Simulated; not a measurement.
## The substitutional impurity Hf_Al in AlN (F-43m) at charge 0

How does the lattice of AlN (F-43m) respond to Hf_Al at charge 0, and which states lie at the filling edge? The model is a cell of 54 host atoms with 1 Al taken out and 1 Hf put in.

Main program and level: unnamed code; plane-wave PAW DFT, r2SCAN; relaxation and single points of a defect supercell.

## (1) The structure

The cell holds 54 atoms: 26 Al, 27 N and 1 Hf. Its edges and angles: a = 9.270 Å, b = 9.270 Å, c = 9.270 Å, α = 60.0°, β = 60.0°, γ = 60.0°. It derives from AlN (space group F-43m). Nearest the centre at fractional (0.333, 0.667, 0.667): Hf35 at 0.00 Å, N30 at 1.89 Å, N34 at 1.89 Å, N18 at 1.89 Å, N36 at 1.89 Å, Al25 at 3.09 Å, Al17 at 3.09 Å, Al5 at 3.09 Å.

Structure file:

```xyz
54
Lattice="0.0000 6.5546 6.5546 6.5546 0.0000 6.5546 6.5546 6.5546 0.0000" Properties=species:S:1:pos:R:3 pbc="T T T"
Al    0.0000    0.0000    0.0000
N     1.0924    1.0924    1.0924
Al    2.1849    2.1849    0.0000
N     3.2773    3.2773    1.0924
Al    4.3698    4.3698    0.0000
N     5.4622    5.4622    1.0924
Al    2.1849    0.0000    2.1849
N     3.2773    1.0924    3.2773
Al    4.3698    2.1849    2.1849
N     5.4622    3.2773    3.2773
Al    6.5546    4.3698    2.1849
N     7.6471    5.4622    3.2773
Al    4.3698    0.0000    4.3698
N     5.4622    1.0924    5.4622
Al    6.5546    2.1849    4.3698
N     7.6471    3.2773    5.4622
Al    8.7395    4.3698    4.3698
N     9.8320    5.4622    5.4622
Al    0.0000    2.1849    2.1849
N     1.0924    3.2773    3.2773
Al    2.1849    4.3698    2.1849
N     3.2773    5.4622    3.2773
Al    4.3698    6.5546    2.1849
N     5.4622    7.6471    3.2773
Al    2.1849    2.1849    4.3698
N     3.2773    3.2773    5.4622
Al    4.3698    4.3698    4.3698
N     5.4622    5.4622    5.4622
Al    6.5546    6.5546    4.3698
N     7.6471    7.6471    5.4622
Al    4.3698    2.1849    6.5546
N     5.4622    3.2773    7.6471
Al    6.5546    4.3698    6.5546
N     7.6471    5.4622    7.6471
Hf    8.7395    6.5546    6.5546
N     9.8320    7.6471    7.6471
Al    0.0000    4.3698    4.3698
N     1.0924    5.4622    5.4622
Al    2.1849    6.5546    4.3698
N     3.2773    7.6471    5.4622
Al    4.3698    8.7395    4.3698
N     5.4622    9.8320    5.4622
Al    2.1849    4.3698    6.5546
N     3.2773    5.4622    7.6471
Al    4.3698    6.5546    6.5546
N     5.4622    7.6471    7.6471
Al    6.5546    8.7395    6.5546
N     7.6471    9.8320    7.6471
Al    4.3698    4.3698    8.7395
N     5.4622    5.4622    9.8320
Al    6.5546    6.5546    8.7395
N     7.6471    7.6471    9.8320
Al    8.7395    8.7395    8.7395
N     9.8320    9.8320    9.8320
```

Known beforehand: the electronic dielectric constant, 4.64, and the static one, 8.52, computed on the host (DFPT, PBEsol, on the r2SCAN cell), and a cell off the functional's own equilibrium shifts the ionic part.

The cell's shortest repeat is 9.3 Å.

Spin is on, and the cell's moment is fixed at 1 μB.

## (2) Relaxing the atoms, r2SCAN

Each atom starts 0.05 Å or so off its site in a random direction: a symmetric start keeps its symmetry, and would miss off-centre moves and Jahn–Teller distortions. Forces are taken at one point at (¼, ¼, ¼). The electron count is odd, so at least one spin is unpaired; this run locks the moment at 1 μB.

Input file q0_M1.relax/input.yaml:

```yaml
crystal:
  lattice:
    - [0.0, 6.55463774, 6.55463774]
    - [6.55463774, 0.0, 6.55463774]
    - [6.55463774, 6.55463774, 0.0]
  atoms:
    - { symbol: Al, position: [0.0, 0.0, 0.0] }
    - { symbol: "N", position: [0.08333333, 0.08333333, 0.08333333] }
    - { symbol: Al, position: [0.0, 0.0, 0.33333333] }
    - { symbol: "N", position: [0.08333333, 0.08333333, 0.41666667] }
    - { symbol: Al, position: [0.0, 0.0, 0.66666667] }
    - { symbol: "N", position: [0.08333333, 0.08333333, 0.75] }
    - { symbol: Al, position: [0.0, 0.33333333, 0.0] }
    - { symbol: "N", position: [0.08333333, 0.41666667, 0.08333333] }
    - { symbol: Al, position: [0.0, 0.33333333, 0.33333333] }
    - { symbol: "N", position: [0.08333333, 0.41666667, 0.41666667] }
    - { symbol: Al, position: [0.0, 0.33333333, 0.66666667] }
    - { symbol: "N", position: [0.08333333, 0.41666667, 0.75] }
    - { symbol: Al, position: [0.0, 0.66666667, 0.0] }
    - { symbol: "N", position: [0.08333333, 0.75, 0.08333333] }
    - { symbol: Al, position: [0.0, 0.66666667, 0.33333333] }
    - { symbol: "N", position: [0.08333333, 0.75, 0.41666667] }
    - { symbol: Al, position: [0.0, 0.66666667, 0.66666667] }
    - { symbol: "N", position: [0.08333333, 0.75, 0.75] }
    - { symbol: Al, position: [0.33333333, 0.0, 0.0] }
    - { symbol: "N", position: [0.41666667, 0.08333333, 0.08333333] }
    - { symbol: Al, position: [0.33333333, 0.0, 0.33333333] }
    - { symbol: "N", position: [0.41666667, 0.08333333, 0.41666667] }
    - { symbol: Al, position: [0.33333333, 0.0, 0.66666667] }
    - { symbol: "N", position: [0.41666667, 0.08333333, 0.75] }
    - { symbol: Al, position: [0.33333333, 0.33333333, 0.0] }
    - { symbol: "N", position: [0.41666667, 0.41666667, 0.08333333] }
    - { symbol: Al, position: [0.33333333, 0.33333333, 0.33333333] }
    - { symbol: "N", position: [0.41666667, 0.41666667, 0.41666667] }
    - { symbol: Al, position: [0.33333333, 0.33333333, 0.66666667] }
    - { symbol: "N", position: [0.41666667, 0.41666667, 0.75] }
    - { symbol: Al, position: [0.33333333, 0.66666667, 0.0] }
    - { symbol: "N", position: [0.41666667, 0.75, 0.08333333] }
    - { symbol: Al, position: [0.33333333, 0.66666667, 0.33333333] }
    - { symbol: "N", position: [0.41666667, 0.75, 0.41666667] }
    - { symbol: Hf, position: [0.33333333, 0.66666667, 0.66666667] }
    - { symbol: "N", position: [0.41666667, 0.75, 0.75] }
    - { symbol: Al, position: [0.66666667, 0.0, 0.0] }
    - { symbol: "N", position: [0.75, 0.08333333, 0.08333333] }
    - { symbol: Al, position: [0.66666667, 0.0, 0.33333333] }
    - { symbol: "N", position: [0.75, 0.08333333, 0.41666667] }
    - { symbol: Al, position: [0.66666667, 0.0, 0.66666667] }
    - { symbol: "N", position: [0.75, 0.08333333, 0.75] }
    - { symbol: Al, position: [0.66666667, 0.33333333, 0.0] }
    - { symbol: "N", position: [0.75, 0.41666667, 0.08333333] }
    - { symbol: Al, position: [0.66666667, 0.33333333, 0.33333333] }
    - { symbol: "N", position: [0.75, 0.41666667, 0.41666667] }
    - { symbol: Al, position: [0.66666667, 0.33333333, 0.66666667] }
    - { symbol: "N", position: [0.75, 0.41666667, 0.75] }
    - { symbol: Al, position: [0.66666667, 0.66666667, 0.0] }
    - { symbol: "N", position: [0.75, 0.75, 0.08333333] }
    - { symbol: Al, position: [0.66666667, 0.66666667, 0.33333333] }
    - { symbol: "N", position: [0.75, 0.75, 0.41666667] }
    - { symbol: Al, position: [0.66666667, 0.66666667, 0.66666667] }
    - { symbol: "N", position: [0.75, 0.75, 0.75] }
  host:
    repeats: [3, 3, 3]
    atoms:
      - { symbol: Al, position: [0.0, 0.0, 0.0] }
      - { symbol: "N", position: [0.25, 0.25, 0.25] }
basis:
  ecutwfc: 500
  xc_grid: 2
hamiltonian:
  xc: r2scan
kpoints:
  mp_grid: { grid: [1, 1, 1], shift: [0.25, 0.25, 0.25] }
magnetization:
  spin_polarized: true
  initial_magnetization: 1
  spin_locking: { lock_magnetization: hard }
scf:
  occupations: { method: fixed }
  max_iter: 100
output:
  forces: true
  charged_corrections:
    epsilon: 4.64
    static_epsilon: 8.52
    defect_position: [0.333333, 0.666667, 0.666667]
relax:
  f_tol: 0.02
  max_steps: 80
  random_displacement: { amplitude: 0.05, seed: 5150 }
checkpoint:
  write: "../q0_M1.relax.run"
  compress: false
  write_wavefunctions: true
  write_every: 100000
```

The run is started by

```console
dft run input.yaml --threads 4 --pin off --max-ram 7536MiB --backend cpu --events-out ev --progress --plain --runs-dir out
```

Numbers of over 12 decimals in the logs are rounded to 6 here.

The program printed:

```text
[... repeated set-up lines and file paths are left out, and long positions are rounded to six places ...]
Warning: This run holds its total moment fixed (magnetization.spin_locking.lock_magnetization: hard) and mixes its density by anderson or broyden (scf.mixing.algorithm, typed or taken by auto). [...]
Engine: dft, aarch64-unknown-linux-gnu
Pseudopotentials: kind: paw
Pseudopotential: Al, paw, valence charge 3, recommended cutoff 500 eV (meta_gga), Al.paw
Pseudopotential: N, paw, valence charge 5, recommended cutoff 500 eV (meta_gga), N.paw
Pseudopotential: Hf, paw, valence charge 26, recommended cutoff 500 eV (meta_gga), Hf.paw
Functional definition: r2SCAN
  parameter k0 = 0.174
  parameter k1 = 0.065
  parameter a1 = 4.9479
  exchange = r2scan_x(k0 = k0, k1 = k1, a1 = a1)
  correlation = r2scan_c
Crystal: 54 atoms, lattice volume = 563.217 Å³
Basis set: ecut = 500 eV, 14331 PW (Γ), exchange–correlation on 144×144×144 points (8 copies of the dense FFT grid, shifted against one another)
Bands: 174, of which v1, the nominal top of the filled ones, is band 120 counted from 1 (119 counted from 0)
Symmetry: 1 space group operations
k-points: 1
Non-local potential: Al, projectors of the file, l = 0: 2, l = 1: 2, l = 2: 1
Non-local potential: N, projectors of the file, l = 0: 2, l = 1: 2, l = 2: 1
Non-local potential: Hf, projectors of the file, l = 0: 3, l = 1: 2, l = 2: 2, l = 3: 3
PAW form: soft (Blöchl's): semilocal exchange-correlation on the pseudo side does not see the compensation charge
PAW frozen core: Al, regenerated for the run's functional (the file was generated under x = pbe(κ = 0.804, μ = 0.219515), c = pbe(β = 0.066725))
PAW frozen core: N, regenerated for the run's functional (the file was generated under x = pbe(κ = 0.804, μ = 0.219515), c = pbe(β = 0.066725))
PAW frozen core: Hf, regenerated for the run's functional (the file was generated under x = pbe(κ = 0.804, μ = 0.219515), c = pbe(β = 0.066725))
PAW one-centre angular grid: Al, 302 points (default); XC on 160 Gauss nodes
PAW one-centre angular grid: N, 302 points (default); XC on 160 Gauss nodes
PAW one-centre angular grid: Hf, 974 points (default); XC on 160 Gauss nodes
Initial density: superposition of atomic densities (chi_scale 0.1, normalization cell, long waves kept (reshape's long-wave potential 0.45 eV rms))
Starting moments: Σ|m| = 1 μB on 54 of 54 sites
Initial wavefunctions: pseudopotential atomic-orbital guess
Functional: x = r2scan, c = r2scan; τ floored in thin density (d = 2e-4 eV/Å³)
SCF iter   1: F=—  HF=-40294.886360 eV  |F-HF|=—  |Δ(HF+E_count)|=         —  Δρ=7.09e-2 (↑7.09e-2 ↓6.80e-2)  dr2=1.75e2  dr2_τ=4.21e0  dr2_m=2.39e-1  M=1.000 μB ∫|m|=1.011 μB  β_m=1.20  ethr=3.10e-3  ⟨swp⟩=4.0  Hψ=1170  notcnv=0  defer=100
preconditioner: auto → Resta (q_TF=auto, 2.365 Å⁻¹)  ε∞=3.3  [insulator: Δε(μ)=0.110 eV  Ē_g=15.705 eV  n_scr=136 (ndim 8)  ℏωp=23.8 eV  f_vac=0.000  ε∞_Penn≈3.3]
spin=Collinear: Resta preconditioning applied to the charge; magnetization (m = ρ↑ − ρ↓) channel mixes plain (no charge-response kernel on spin).
SCF iter   2: F=—  HF=-40260.716689 eV  |F-HF|=—  |Δ(HF+E_count)|=    3.42e1  Δρ=3.87e-2 (↑3.76e-2 ↓3.87e-2)  dr2=5.30e1  dr2_τ=3.44e-1  dr2_m=1.63e-2  M=1.000 μB ∫|m|=1.085 μB  β_m=1.20  ethr=3.10e-3  ⟨swp⟩=3.0  Hψ=625  notcnv=0  defer=100  κ⁻¹=1.0e0(r=1)
SCF iter   3: F=—  HF=-40251.995523 eV  |F-HF|=—  |Δ(HF+E_count)|=    8.72e0  Δρ=1.89e-2 (↑1.89e-2 ↓1.78e-2)  dr2=4.36e0  dr2_τ=9.67e-2  dr2_m=1.33e-1  M=1.000 μB ∫|m|=1.113 μB  β_m=1.20  ethr=3.10e-3  ⟨swp⟩=3.5  Hψ=629  notcnv=0  defer=103  κ⁻¹=7.8e-2(r=2)
SCF iter   4: F=—  HF=-40252.946197 eV  |F-HF|=—  |Δ(HF+E_count)|=   9.51e-1  Δρ=1.29e-2 (↑1.29e-2 ↓1.28e-2)  dr2=2.19e0  dr2_τ=2.70e-2  dr2_m=1.11e-2  M=1.000 μB ∫|m|=1.123 μB  β_m=1.20  ethr=1.83e-3  ⟨swp⟩=2.0  Hψ=615  notcnv=0  defer=99  κ⁻¹=7.2e-3(r=3)
SCF iter   5: F=—  HF=-40252.916837 eV  |F-HF|=—  |Δ(HF+E_count)|=   2.94e-2  Δρ=6.22e-3 (↑5.96e-3 ↓6.22e-3)  dr2=5.40e-1  dr2_τ=1.99e-1  dr2_m=6.50e-3  M=1.000 μB ∫|m|=1.142 μB  β_m=1.20  ethr=9.16e-4  ⟨swp⟩=3.0  Hψ=501  notcnv=0  defer=105  κ⁻¹=4.0e-3(r=4)
SCF iter   6: F=—  HF=-40253.189576 eV  |F-HF|=—  |Δ(HF+E_count)|=   2.73e-1  Δρ=1.98e-3 (↑1.62e-3 ↓1.98e-3)  dr2=5.46e-2  dr2_τ=8.16e-4  dr2_m=3.74e-3  M=1.000 μB ∫|m|=1.111 μB  β_m=1.20  ethr=2.26e-4  ⟨swp⟩=2.0  Hψ=555  notcnv=0  defer=103  κ⁻¹=2.0e-3(r=5)
SCF iter   7: F=—  HF=-40253.207597 eV  |F-HF|=—  |Δ(HF+E_count)|=   1.80e-2  Δρ=1.18e-3 (↑1.18e-3 ↓1.00e-3)  dr2=3.68e-2  dr2_τ=2.37e-4  dr2_m=6.65e-4  M=1.000 μB ∫|m|=1.110 μB  β_m=1.20  ethr=2.28e-5  ⟨swp⟩=3.0  Hψ=547  notcnv=0  defer=105  κ⁻¹=1.2e-4(r=6)
SCF iter   8: F=—  HF=-40253.204023 eV  |F-HF|=—  |Δ(HF+E_count)|=   3.57e-3  Δρ=6.60e-4 (↑6.60e-4 ↓6.24e-4)  dr2=1.00e-2  dr2_τ=9.70e-5  dr2_m=7.96e-5  M=1.000 μB ∫|m|=1.121 μB  β_m=1.20  ethr=1.54e-5  ⟨swp⟩=3.5  Hψ=495  notcnv=0  defer=105  κ⁻¹=6.5e-5(r=7)
SCF iter   9: F=—  HF=-40253.204504 eV  |F-HF|=—  |Δ(HF+E_count)|=   4.80e-4  Δρ=3.15e-4 (↑3.15e-4 ↓2.99e-4)  dr2=1.17e-3  dr2_τ=1.86e-5  dr2_m=4.09e-5  M=1.000 μB ∫|m|=1.118 μB  β_m=1.20  ethr=4.20e-6  ⟨swp⟩=3.0  Hψ=494  notcnv=0  defer=105  κ⁻¹=5.4e-6(r=8)
[...]
relax step   2: F+E_penalty+E_count = -40255.34449709 eV  Δ(F+E_penalty+E_count) = -2.140e0 eV  max|allowed force component| = 1.164e0 eV/Å  Δτ_max = 0.1473 Å  (8 SCF iters, dr2 threshold 1.00e-4 eV, accepted)
relax step   3: F+E_penalty+E_count = -40255.57725050 eV  Δ(F+E_penalty+E_count) = -2.328e-1 eV  max|allowed force component| = 8.875e-1 eV/Å  Δτ_max = 0.0800 Å  (7 SCF iters, dr2 threshold 8.47e-5 eV, accepted)
relax step   4: F+E_penalty+E_count = -40255.80211627 eV  Δ(F+E_penalty+E_count) = -2.249e-1 eV  max|allowed force component| = 1.690e-1 eV/Å  Δτ_max = 0.0556 Å  (7 SCF iters, dr2 threshold 4.92e-5 eV, accepted)
relax step   5: F+E_penalty+E_count = -40255.81396057 eV  Δ(F+E_penalty+E_count) = -1.184e-2 eV  max|allowed force component| = 4.196e-2 eV/Å  Δτ_max = 0.0111 Å  (7 SCF iters, dr2 threshold 1.78e-6 eV, accepted)
[...]
relax step   6: F+E_penalty+E_count = -40255.81470824 eV  Δ(F+E_penalty+E_count) = -7.477e-4 eV  max|allowed force component| = 1.728e-2 eV/Å  Δτ_max = 0.0028 Å  (7 SCF iters, accepted)
NSCF: frozen V_eff on 1 k-points
the band table was solved once a step of the walk had ended and its energy, with any forces and stress, was formed, with the checks that follow a solve (1974 applications of the Hamiltonian). They found nothing against the state; [...]
iter 1 solved again at ethr=1.64e-11 eV; its pass at ethr=3.10e-3 eV (dr2=3.92e-8 eV) is discarded
SCF iter   1: F=—  HF=-40255.814708 eV  |F-HF|=—  |Δ(HF+E_count)|=         —  Δρ=1.65e-6 (↑1.58e-6 ↓1.65e-6)  dr2=3.92e-8  dr2_τ=3.92e-10  dr2_m=2.18e-10  M=1.000 μB ∫|m|=1.083 μB  β_m=1.20  ethr=1.64e-11  ⟨swp⟩=1.0  Hψ=974  notcnv=0
SCF iter   2: F=-40255.814708 eV  HF=-40255.814708 eV  |F-HF|=7.00e-9  |Δ(HF+E_count)|=   7.81e-9  Δρ=1.17e-6 (↑1.17e-6 ↓1.17e-6)  dr2=2.12e-8  dr2_τ=1.99e-10  dr2_m=8.76e-12  M=1.000 μB ∫|m|=1.083 μB  ethr=1.64e-11  ⟨swp⟩=2.5  Hψ=596  notcnv=0
SCF 7 converged in 2 iterations: F = -40255.814708 eV  dr2 = 2.12e-8
NSCF: frozen V_eff on 1 k-points
the band table was solved once a step of the walk had ended and its energy, with any forces and stress, was formed, with the checks that follow a solve (1348 applications of the Hamiltonian). They found nothing against the state; [...]
SCF converged after 2 iterations
Stability not checked: this state was not tested for a lower state beside it, because the mixer in use, unlike msr1, does not test its closes by its own steps (another_mixer; see scf.mixing.algorithm and scf.lower_state_search)
Magnetization: 1.0000 μB (120.0000 up, 119.0000 down)
Absolute magnetization: 1.0888 μB (∫|ρ↑−ρ↓|, with the PAW one-centre terms)
Spin contamination: 0.0033 ħ² per cell (⟨S²⟩ above its minimum at these occupations)
Per-site moments (μB) at R_I (Å): [(9.631166968733421e-5, 0.778564), (0.00249634, 0.779804), (0.000160969, 0.779100), [... 51 left out ...]
Free energy (F): -40255.814708 eV
Harris-Foulkes:  -40255.814708 eV  (|F-HF|=7.00e-9)
Internal energy: -40255.814708 eV  (E = F + TS)
E sigma→0 (E₀):  -40255.814708 eV
Fermi energy:    10.974485 (↑ 10.974485, ↓ 7.267604) eV
--- Per-component energies (eV) ---
  E_band       = 183.476700
  E_kinetic    = 4758.812887
  E_local      = -14943.611246  (includes V_loc(G=0)·N_el)
  E_nonlocal   = 211.158576
  E_hartree    = 6337.869843
  E_xc         = -2920.544772
  E_vxc        = -3485.856665  (∫ρ·V_xc dr)
  E_paw        = -22750.327855  (= ΣΔE_a)
  E_vpaw       = 781.331793  (= ΣTr[D̂ρ^β])
  E_aug_tail   = 0.000454  (compensation charges beyond the density's cutoff)
  E_vtau       = 185.901535  (kinetic-family band-sum trace: ∫τ·v_τ [+ j·A + Jᵃ·Aᵃ] dr)
  E_ewald      = -10947.133063
  E_core_change = -2.039531  (= ΣΔE_core)
  E_smearing   = -0.000000  (= −TS)
  E_closure    = 0.000000  (closes the sum)
  Σ components = -40255.814708   (vs F -40255.814708, Δ=0.00e0)
--- Forces (eV/Å), atoms counted from 1 ---
  atom   1  Al     0.00207088    -0.00155231    -0.00102006
  atom   2  N      0.00251589    -0.00107225     0.00061751
  [... 14 atoms left out ...]
  atom  17  Al    -0.00216502     0.00269425     0.00286237
  atom  18  N     -0.00186743     0.00392754    -0.00756784
  [... 10 atoms left out ...]
  atom  29  Al     0.00558807     0.00224790     0.00948371
  atom  30  N     -0.00405690    -0.00154710    -0.00368885
  [... 2 atoms left out ...]
  atom  33  Al    -0.00291775     0.00745532    -0.00114540
  atom  34  N      0.00566040     0.00400580    -0.00770452
  atom  35  Hf    -0.00366638     0.00174458     0.01770196
  atom  36  N     -0.00506691    -0.00298211    -0.00556942
  [... 14 atoms left out ...]
  atom  51  Al    -0.01013640     0.00026327     0.00052436
  [... 1 atom left out ...]
  atom  53  Al    -0.00246261     0.00286610    -0.00114605
  [... 1 atom left out ...]
  max |Σ_I F_I| component: 2.62e-2 eV/Å
--- Band table (eV) ---
  k-point 0 ↑: bands = ["-53.8552", "-22.2157", "-22.2054", "-22.0608", [... 166 left out ...] "18.7589", "18.7901", "18.9288", "19.0311"]
  k-point 0 ↓: bands = ["-53.7832", "-22.1540", "-22.1523", "-21.8862", [... 166 left out ...] "18.7744", "18.8132", "19.0019", "19.1253"]
--- Relaxed structure (6 steps of the walk, 6 accepted, 0 SCFs on fresh bases) ---
  F+E_penalty+E_count = -40255.81470824 eV   max|allowed force component| = 1.728e-2 eV/Å
  atoms:
    - { symbol: Al, position: [-0.000601, 2.3315838393656897e-5, -2.6346694936376898e-5] }
    - { symbol: N, position: [0.083383, 0.083485, 0.083394] }
    [... 14 atoms left out ...]
    - { symbol: Al, position: [-0.005866, 0.666964, 0.666795] }
    - { symbol: N, position: [0.067726, 0.755229, 0.754977] }
    [... 10 atoms left out ...]
    - { symbol: Al, position: [0.332157, 0.328195, 0.667330] }
    - { symbol: N, position: [0.418448, 0.396096, 0.760299] }
    [... 2 atoms left out ...]
    - { symbol: Al, position: [0.332096, 0.667435, 0.328180] }
    - { symbol: N, position: [0.418372, 0.760299, 0.396108] }
    - { symbol: Hf, position: [0.344184, 0.662566, 0.662736] }
    - { symbol: N, position: [0.417711, 0.759205, 0.759211] }
    [... 14 atoms left out ...]
    - { symbol: Al, position: [0.667621, 0.662639, 0.340537] }
    [... 1 atom left out ...]
    - { symbol: Al, position: [0.667524, 0.662321, 0.662143] }
    [... 1 atom left out ...]
```

Elapsed: 2.4 min, on 4 threads of Arm Neoverse V1, shared host; peak memory 1.9 GiB.

Relaxation path:

```
step  energy less that of the first step (eV)  largest force component (eV/Å)
   1                                   0.0000                          5.0035
   2                                  -2.1396                          1.1642
   3                                  -2.3724                          0.8875
   4                                  -2.5972                          0.1690
   5                                  -2.6091                          0.0420
   6                                  -2.6098                          0.0173
```

The atoms that moved most (Å, from the sites as typed, ahead of the random displacement):

```
atom      dx      dy      dz  length
 N30  -0.068   0.080  -0.123   0.162
 N34  -0.068  -0.123   0.079   0.161
 N36   0.120   0.068   0.067   0.153
 N18   0.066  -0.069  -0.068   0.118
Hf35  -0.053   0.046   0.044   0.083
Al53  -0.059  -0.024  -0.023   0.067
Al47   0.019  -0.020   0.055   0.061
Al51   0.020   0.054  -0.020   0.061
```

The largest force component ends at 0.0173 eV/Å, within the tolerance of 0.02 eV/Å. The energy fell by 2.61 eV, counted from the randomly displaced start.

Neighbours of Hf35 at the end:

```
atom  distance (Å)
 N30         2.020
 N34         2.022
 N36         2.022
 N18         2.092
Al47         2.992
Al51         2.992
Al53         2.993
Al29         3.135
Al33         3.136
Al31         3.142
Al25         3.142
Al23         3.142
Al21         3.143
```

(Continued in part 2 of 2.)

[Logs are printed without paths, hosts, clocks, repeated set-up lines and the standing remarks that a program may print on its own settings, such as how far it seeks lower states.]

[Hosts, paths, dates, database ids (printed as entryN), source tags and the programs' standing remarks are cut or masked in the printed files.]

[A defect's name tells the site on which it was built; relaxed atoms can leave that site.]

[For some hosts the program warned that the k-mesh of the response run may be too coarse for force constants and the static dielectric constant; such warnings are not shown here.]
